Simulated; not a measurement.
## YbCu4Ni (F-43m): phonon-mediated transition temperature

What Tc do the phonons of YbCu4Ni (F-43m) give, and how does it depend on μ*? The cell shown first is a relaxed one, from steps not shown here.

Calculated with an electronic-structure code; DFT PBEsol, scalar-relativistic, plane waves, PAW; PAW set soft_1.

**1. The cell after earlier relaxation steps**

It takes space group F-43m (No. 216, cubic). The conventional cell has a = 6.858 Å, b = 6.858 Å, c = 6.858 Å, α = 90.00°, β = 90.00°, γ = 90.00°. Nearest to Yb lie 12 Cu at 2.85 Å and 4 Ni at 2.97 Å. Nearest to Cu lie 6 Cu at 2.40 to 2.44 Å and 3 Ni at 2.84 Å and 3 Yb at 2.85 Å. Ni has 12 Cu at 2.84 Å and 4 Yb at 2.97 Å nearest. Farther neighbours are not listed.

**2. Coupling and resistivity: q 2×2×2, k 6×6×6, scattering 8×8×8**

The run that gives the couplings also evaluates McMillan's and Allen and Dynes's formulas and, where asked, the Eliashberg equations, over a range of μ*.

The input, input.yaml:

```yaml
crystal:
  lattice:
    - [0.0, 3.4288850667, 3.4288850667]
    - [3.4288850667, 0.0, 3.4288850667]
    - [3.4288850667, 3.4288850667, 0.0]
  atoms:
    - { symbol: Yb, position: [0.0, 0.0, 0.0] }
    - { symbol: Cu, position: [0.3760128008, 0.3760128008, 0.3760128008] }
    - { symbol: Cu, position: [0.8719615977, 0.3760128008, 0.3760128008] }
    - { symbol: Cu, position: [0.3760128008, 0.3760128008, 0.8719615977] }
    - { symbol: Cu, position: [0.3760128008, 0.8719615977, 0.3760128008] }
    - { symbol: Ni, position: [0.75, 0.75, 0.75] }
kpoints:
  mp_grid: { grid: [6, 6, 6] }
hamiltonian:
  xc: pbesol
  pseudopotentials: { kind: paw, paw: { folder: soft_1 }, xc_functional: pbe }
scf:
  occupations: { method: methfessel_paxton, width: 0.2 }
output:
  eigenvalues: true
phonons:
  method: dfpt
  qmesh: [2, 2, 2]
  temperatures: { t_max: 1000, t_step: 50 }
  qpath:
    path:
      - [[0.0, 0.0, 0.0], [-0.5, -0.5, 0.0], [-0.375, -0.375, 0.25]]
      - [[-0.375, 0.0, 0.375], [0.0, 0.0, 0.0], [0.0, 0.0, 0.5], [-0.5, -0.25, 0.25], [-0.5, -0.5, 0.0]]
    npoints: 10
  electrical_resistivity:
    mesh: [8, 8, 8]
    temperatures: [20.0, 50.0, 80.0, 100.0, 150.0, 200.0, 273.0, 300.0, 400.0, 500.0, 600.0, 800.0]
  superconductivity: { mesh: [8, 8, 8] }
```

Run with:

```console
$ dft run input.yaml --threads 8 --pin off --max-ram 20480MiB --backend cpu --events-out ev --progress --plain --runs-dir out
```

Numbers of over 12 decimals in the logs are rounded to 6 here.

The program printed:

```text
Warning: phonons: the dynamical matrix that this run interpolates holds no multipole term above the dipole-dipole one, and a site of this crystal is no centre of inversion, so its interpolated transverse optical and acoustic branches and sound speeds can stay off near Gamma, and the density of states and the thermodynamics with them. What a run solves at a wave vector of phonons.qpoints, Gamma apart, where the deck admits one, is free of this, and under fd what a larger phonons.supercell samples
Engine: dft, x86_64-unknown-linux-gnu
Pseudopotentials: kind: paw
Pseudopotential: Yb, paw, valence charge 24, recommended cutoff 420 eV (normal), soft_1/Yb.paw
Pseudopotential: Cu, paw, valence charge 19, recommended cutoff 420 eV (normal), soft_1/Cu.paw
Pseudopotential: Ni, paw, valence charge 18, recommended cutoff 420 eV (normal), soft_1/Ni.paw
Functional definition: PBEsol
  exchange = pbesol_x
  correlation = pbesol_c
Crystal: 6 atoms, lattice volume = 80.629 Å³
Basis set: ecut = 420 eV, 1591 PW (Γ), exchange–correlation on 72×72×72 points (8 copies of the dense FFT grid, shifted against one another)
Bands: 71, of which v1, the nominal top of the filled ones, is band 59 counted from 1 (58 counted from 0)
Symmetry: 24 space group operations
k-points: 16 of 216 (time reversal used)
Non-local potential: Yb, projectors of the file, l = 0: 3, l = 1: 2, l = 2: 2, l = 3: 3
Non-local potential: Cu, projectors of the file, l = 0: 3, l = 1: 2, l = 2: 3, l = 3: 1
Non-local potential: Ni, projectors of the file, l = 0: 3, l = 1: 2, l = 2: 3, l = 3: 1
PAW form: soft (Blöchl's): semilocal exchange-correlation on the pseudo side does not see the compensation charge
PAW frozen core: Yb, regenerated for the run's functional, and the local potential with it (the file was generated under x = pbe(κ = 0.804, μ = 0.219515), c = pbe(β = 0.066725))
PAW frozen core: Cu, regenerated for the run's functional, and the local potential with it (the file was generated under x = pbe(κ = 0.804, μ = 0.219515), c = pbe(β = 0.066725))
PAW frozen core: Ni, regenerated for the run's functional, and the local potential with it (the file was generated under x = pbe(κ = 0.804, μ = 0.219515), c = pbe(β = 0.066725))
PAW one-centre angular grid: Yb, 590 points (default); XC on 64 Gauss nodes
PAW one-centre angular grid: Cu, 590 points (default); XC on 64 Gauss nodes
PAW one-centre angular grid: Ni, 590 points (default); XC on 64 Gauss nodes
Initial density: superposition of atomic densities (chi_scale 0.1, normalization cell, long waves kept (reshape's long-wave potential 0.00 eV rms))
Initial wavefunctions: pseudopotential atomic-orbital guess
Functional: x = pbesol(κ = 0.804, μ = 0.123457), c = pbesol(β = 0.046)
SCF iter   1: F=—  HF=-45849.377188 eV  |F-HF|=—  |Δ(HF+E_count)|=         —  Δρ=4.50e-1  dr2=1.25e2  ethr=3.10e-3  ⟨swp⟩=5.9  Hψ=4704  notcnv=0  defer=5
preconditioner: auto → Kerker (q_TF=auto, 2.907 Å⁻¹)  [metal: Δε(μ)=0.058 eV  Ē_g=8.839 eV  σ=0.200 eV  W_gap=0.24  n_scr=26 (ndim 8)  ℏωp=36.1 eV  f_vac=0.000  D(μ)=4.22/eV (n_scr^D=50)]
SCF iter   2: F=—  HF=-45839.743435 eV  |F-HF|=—  |Δ(HF+E_count)|=    9.63e0  S|Δr|=    0.00e0  Δρ=1.38e-1  dr2=1.31e1  ethr=3.10e-3  ⟨swp⟩=3.2  Hψ=2434  notcnv=0  defer=75
SCF iter   3: F=—  HF=-45837.723019 eV  |F-HF|=—  |Δ(HF+E_count)|=    2.02e0  S|Δr|=    0.00e0  Δρ=5.74e-2  dr2=2.59e0  ethr=3.10e-3  ⟨swp⟩=2.4  Hψ=2203  notcnv=0  defer=73
SCF iter   4: F=—  HF=-45837.326000 eV  |F-HF|=—  |Δ(HF+E_count)|=   3.97e-1  S|Δr|=    0.00e0  Δρ=2.38e-2  dr2=4.49e-1  ethr=2.20e-3  ⟨swp⟩=2.6  Hψ=2049  notcnv=0  defer=73
SCF iter   5: F=—  HF=-45837.327325 eV  |F-HF|=—  |Δ(HF+E_count)|=   1.32e-3  S|Δr|=    0.00e0  Δρ=1.46e-2  dr2=9.64e-2  ethr=3.80e-4  ⟨swp⟩=2.2  Hψ=1574  notcnv=0  defer=70
SCF iter   6: F=—  HF=-45837.319476 eV  |F-HF|=—  |Δ(HF+E_count)|=   7.85e-3  S|Δr|=    0.00e0  Δρ=5.03e-3  dr2=2.22e-2  ethr=8.17e-5  ⟨swp⟩=2.0  Hψ=1589  notcnv=0  defer=70
SCF iter   7: F=—  HF=-45837.319536 eV  |F-HF|=—  |Δ(HF+E_count)|=   6.06e-5  S|Δr|=    0.00e0  Δρ=2.91e-3  dr2=8.47e-3  ethr=1.88e-5  ⟨swp⟩=2.4  Hψ=1838  notcnv=0  defer=70
SCF iter   8: F=—  HF=-45837.319562 eV  |F-HF|=—  |Δ(HF+E_count)|=   2.57e-5  S|Δr|=    0.00e0  Δρ=1.50e-3  dr2=1.10e-3  ethr=7.18e-6  ⟨swp⟩=1.8  Hψ=1181  notcnv=0  defer=70
SCF iter   9: F=—  HF=-45837.318605 eV  |F-HF|=—  |Δ(HF+E_count)|=   9.57e-4  S|Δr|=    0.00e0  Δρ=4.96e-4  dr2=1.86e-4  ethr=9.28e-7  ⟨swp⟩=2.0  Hψ=1805  notcnv=0  defer=70
SCF iter  10: F=—  HF=-45837.318580 eV  |F-HF|=—  |Δ(HF+E_count)|=   2.45e-5  S|Δr|=    0.00e0  Δρ=1.71e-4  dr2=2.05e-5  ethr=1.58e-7  ⟨swp⟩=2.1  Hψ=1629  notcnv=0  defer=70
[...]
SCF 1 converged in 18 iterations: F = -45837.318603 eV  dr2 = 2.24e-12
  greatest PAW one-centre occupation: 1.001 electrons in one spin orbital (limit 2), on the Ni atom at site 5 (counted from 0), in its partial waves of l = 1
Initial density: read from a saved state, or passed on in memory by an earlier SCF of this step, an earlier step, the calling program or the single point that the run made first
[...]
preconditioner: auto → Kerker (q_TF=auto, 2.907 Å⁻¹)  [metal: Δε(μ)=0.020 eV  Ē_g=9.427 eV  σ=0.200 eV  W_gap=0.08  n_scr=26 (ndim 8)  ℏωp=36.1 eV  f_vac=0.000  D(μ)=12.06/eV (n_scr^D=180)]
[...]
SCF 2 converged in 2 iterations: F = -45837.318603 eV  dr2 = 1.40e-12
phonons: the bands overlap, so this run is a metal and interpolates without the dipole-dipole term. If the crystal is really an insulator or semiconductor, its LO-TO splitting is missing
NSCF: frozen V_eff on 16 k-points
NSCF: frozen V_eff on 68 k-points
DFPT response loops at q = (0, 0, 0) (fractional): preconditioner auto → Kerker (q_TF=auto, 2.907 Å⁻¹) (partly filled bands, converged f_vac=0.000); β = 1.00, the filter's whole step (`scf.mixing.beta` (0.50) is not read by the response loops under this deck's `scf.mixing.preconditioner`; to damp them name `kerker` or `kerker_dos`, under which they read `scf.mixing.beta`, and type it under 1.00, their step now; both keys bind the ground state too); Broyden in place of MSR1
NSCF: frozen V_eff on 224 k-points
DFPT response loops at q = (0, 0, -0.5) (fractional): mixed as the last ones told, above
NSCF: frozen V_eff on 224 k-points
DFPT response loops at q = (0, -0.5, -0.5) (fractional): mixed as the last ones told, above
[...]
SCF iter   9: F=—  HF=-45837.318605 eV  |F-HF|=—  |Δ(HF+E_count)|=   9.57e-4  S|Δr|=    0.00e0  Δρ=4.96e-4  dr2=1.86e-4  ethr=9.28e-7  ⟨swp⟩=2.0  Hψ=1805  notcnv=0  defer=70
[...]
300.00      2.2803e1              no      2.2803e1      2.2803e1      2.2803e1        2.4710e1          2.1871e1
    400.00      3.1378e1              no      3.1378e1      3.1378e1      3.1378e1        3.4183e1          3.0119e1
    500.00      4.0954e1              no      4.0954e1      4.0954e1      4.0954e1        4.5115e1          3.9358e1
    600.00      5.1804e1              no      5.1804e1      5.1804e1      5.1804e1        5.8112e1          4.9856e1
    800.00      7.7828e1              no      7.7828e1      7.7828e1      7.7828e1        9.2054e1          7.5108e1
  mean free path at 20 K (of a tensor a third of its trace): 2226 nm by what each carries, 1747 by the Fermi surface alone
  Hall coefficient in a weak field at 20 K (a third of the trace): -3.362e-10 m³/C (how far it moves between the two finest meshes is not known); by each state's relaxation time: -3.357e-10 m³/C; by a constant relaxation time: -2.854e-10 m³/C
  mean free path at 50 K (of a tensor a third of its trace): 106 nm by what each carries, 88.9 by the Fermi surface alone
  Hall coefficient in a weak field at 50 K (a third of the trace): -3.531e-10 m³/C (how far it moves between the two finest meshes is not known); by each state's relaxation time: -3.520e-10 m³/C; by a constant relaxation time: -2.847e-10 m³/C
  mean free path at 80 K (of a tensor a third of its trace): 43.4 nm by what each carries, 38.2 by the Fermi surface alone
  Hall coefficient in a weak field at 80 K (a third of the trace): -3.392e-10 m³/C (how far it moves between the two finest meshes is not known); by each state's relaxation time: -3.397e-10 m³/C; by a constant relaxation time: -2.844e-10 m³/C
  mean free path at 100 K (of a tensor a third of its trace): 31.2 nm by what each carries, 27.7 by the Fermi surface alone
  Hall coefficient in a weak field at 100 K (a third of the trace): -3.337e-10 m³/C (how far it moves between the two finest meshes is not known); by each state's relaxation time: -3.344e-10 m³/C; by a constant relaxation time: -2.843e-10 m³/C
  mean free path at 150 K (of a tensor a third of its trace): 18.6 nm by what each carries, 16.8 by the Fermi surface alone
  Hall coefficient in a weak field at 150 K (a third of the trace): -3.266e-10 m³/C (how far it moves between the two finest meshes is not known); by each state's relaxation time: -3.276e-10 m³/C; by a constant relaxation time: -2.838e-10 m³/C
  mean free path at 200 K (of a tensor a third of its trace): 13.5 nm by what each carries, 12.2 by the Fermi surface alone
  Hall coefficient in a weak field at 200 K (a third of the trace): -3.233e-10 m³/C (how far it moves between the two finest meshes is not known); by each state's relaxation time: -3.245e-10 m³/C; by a constant relaxation time: -2.831e-10 m³/C
  mean free path at 273 K (of a tensor a third of its trace): 9.70 nm by what each carries, 8.70 by the Fermi surface alone
  Hall coefficient in a weak field at 273 K (a third of the trace): -3.208e-10 m³/C (how far it moves between the two finest meshes is not known); by each state's relaxation time: -3.219e-10 m³/C; by a constant relaxation time: -2.817e-10 m³/C
  mean free path at 300 K (of a tensor a third of its trace): 8.80 nm by what each carries, 7.86 by the Fermi surface alone
  Hall coefficient in a weak field at 300 K (a third of the trace): -3.200e-10 m³/C (how far it moves between the two finest meshes is not known); by each state's relaxation time: -3.212e-10 m³/C; by a constant relaxation time: -2.811e-10 m³/C
  mean free path at 400 K (of a tensor a third of its trace): 6.56 nm by what each carries, 5.72 by the Fermi surface alone
  Hall coefficient in a weak field at 400 K (a third of the trace): -3.173e-10 m³/C (how far it moves between the two finest meshes is not known); by each state's relaxation time: -3.186e-10 m³/C; by a constant relaxation time: -2.772e-10 m³/C
  mean free path at 500 K (of a tensor a third of its trace): 5.23 nm by what each carries, 4.38 by the Fermi surface alone
  Hall coefficient in a weak field at 500 K (a third of the trace): -3.140e-10 m³/C (how far it moves between the two finest meshes is not known); by each state's relaxation time: -3.153e-10 m³/C; by a constant relaxation time: -2.702e-10 m³/C
  mean free path at 600 K (of a tensor a third of its trace): 4.33 nm by what each carries, 3.46 by the Fermi surface alone
  Hall coefficient in a weak field at 600 K (a third of the trace): -3.103e-10 m³/C (how far it moves between the two finest meshes is not known); by each state's relaxation time: -3.118e-10 m³/C; by a constant relaxation time: -2.603e-10 m³/C
  mean free path at 800 K (of a tensor a third of its trace): 3.15 nm by what each carries, 2.30 by the Fermi surface alone
  Hall coefficient in a weak field at 800 K (a third of the trace): -3.039e-10 m³/C (how far it moves between the two finest meshes is not known); by each state's relaxation time: -3.058e-10 m³/C; by a constant relaxation time: -2.351e-10 m³/C
  the resistivity times a path that all electrons share, by the Fermi surface of the deck's mesh alone (a third of the trace): 1.793e-15 Ω·m²
  not converged in the mesh (λ; λ_tr; the resistivity at 20 K by 589.18 %; the resistivity at 50 K by 600.30 %; the resistivity at 80 K by 629.13 %; the resistivity at 100 K by 639.85 %; the resistivity at 150 K by 658.60 %; the resistivity at 200 K by 676.96 %; the resistivity at 273 K by 700.70 %; the resistivity at 300 K by 703.62 %; the resistivity at 400 K by 690.63 %; the resistivity at 500 K by 649.91 %; the r [...]
  vibrations of 8 cells: unjudged by the run; compare a larger repeat
  the changes of the potential over all sites missed a rigid shift's by 0.00 % (the site terms' by 0.01 %)
--- Superconductivity: potentials and phonons of a 2×2×2 supercell ---
           mesh         λ    ħω_log (meV)  μ* declared at (meV)
          8×8×8    0.1361          11.198               13.282
          4×4×4    0.2561          12.465               14.762
  λ by the species' shares of the modes' patterns: Yb 0.0317, Cu 0.0510, Ni 0.0534
  with the Fermi level up to 41.7 meV (the hardest mode) off, states and modes as they are: density of states 1.6846 to 2.1903 /eV of one spin and cell, λ 0.1178 to 0.1416
  transition temperature on the deck's mesh (K), isotropic and anisotropic, restricted to the Fermi surface (FSR) and over the full bandwidth (FBW), and the last with the density of states resolved in a narrower window:
        μ*   McMillan   Allen–Dynes      iso. FSR      iso. FBW    aniso. FSR    aniso. FBW  narrow window
      0.08      0.000         0.000    none_found    none_found    none_found    none_found     none_found
      0.10      0.000         0.000    none_found    none_found    none_found    none_found     none_found
      0.12      0.000         0.000    none_found    none_found    none_found    none_found     none_found
      0.13          -             -    none_found    none_found    none_found    none_found     none_found
      0.14          -             -    none_found    none_found    none_found    none_found     none_found
      0.16          -             -    none_found    none_found    none_found    none_found     none_found
      0.20          -             -    none_found    none_found    none_found    none_found     none_found
  none_found: no transition down to 0.1 K
  isotope coefficients −∂ln Tc/∂ln M under μ* = 0.13, the force constants as they are, of the isotropic transitions restricted to the Fermi surface and over the full bandwidth: Yb - and -, Cu - and -, Ni - and -
  not converged in the mesh (λ): between neighbouring meshes, the two finest first, λ moves by 88.16 % and the anisotropic transition temperature over the full bandwidth at μ* = 0.13 by nothing (neither mesh has one); converged means that the two finest part by at most 2.00 % and 5.00 %
  vibrations of 8 cells: unjudged by the run; compare a larger repeat
  the changes of the potential over all sites missed a rigid shift's by 0.00 % (the site terms' by 0.01 %)
[key lines of the parts left out:]
SCF converged after 18 iterations
Free energy (F): -45837.318603 eV
Fermi energy:    16.569389 eV
```

Elapsed: 6.6 min, on 8 threads of Intel Xeon at 2.70GHz, shared host; peak memory 7.1 GiB.

This run has no spin polarisation, although Ni can carry a moment.

Numbers from this step:

```
volume per atom                                                                : 13.44 Å³/atom
metallic on mesh                                                               : yes
gap on the k-mesh                                                              : 0 eV
zero point energy                                                              : 0.1648 eV/cell
share of imaginary modes in the plain interpolation between solved wavevectors : 0
highest frequency, solved or plainly interpolated                              : 336.7 cm⁻¹
Debye temperature (second moment)                                              : 303 K
resistivity at 300 K                                                           : 22.8 μΩ cm
coupling constant λ                                                            : 0.1361
density of states at the Fermi level                                           : 1.928 states/eV a spin and cell
log mean phonon energy ħω_log                                                  : 11.2 meV
transport coupling constant λ_tr                                               : 0.1449, 0.1449, 0.1449 (xx, yy, zz)
Drude plasma energy                                                            : 2.617, 2.617, 2.617 eV (xx, yy, zz)
resistivity times mean free path                                               : 17.93, 17.93, 17.93 × 10⁻¹⁶ Ω m² (xx, yy, zz)
second-moment phonon energy ħω₂                                                : 13.28 meV
```

An empty cell: under 1 mK by a formula, or no transition down to the floor of the Eliashberg search. Transition temperatures:

```
  μ*  McMillan Tc (K)  Allen–Dynes Tc (K)
0.08                -                   -
 0.1                -                   -
0.12                -                   -
0.13                -                   -
0.14                -                   -
0.16                -                   -
 0.2                -                   -
```

(Part 1 of 2 ends here.)

[Logs are printed without paths, hosts, clocks, repeated set-up lines and the standing remarks that a program may print on its own settings, such as how far it seeks lower states.]

[Hosts, paths, dates, database ids (printed as entryN), source tags and the programs' standing remarks are cut or masked in the printed files.]
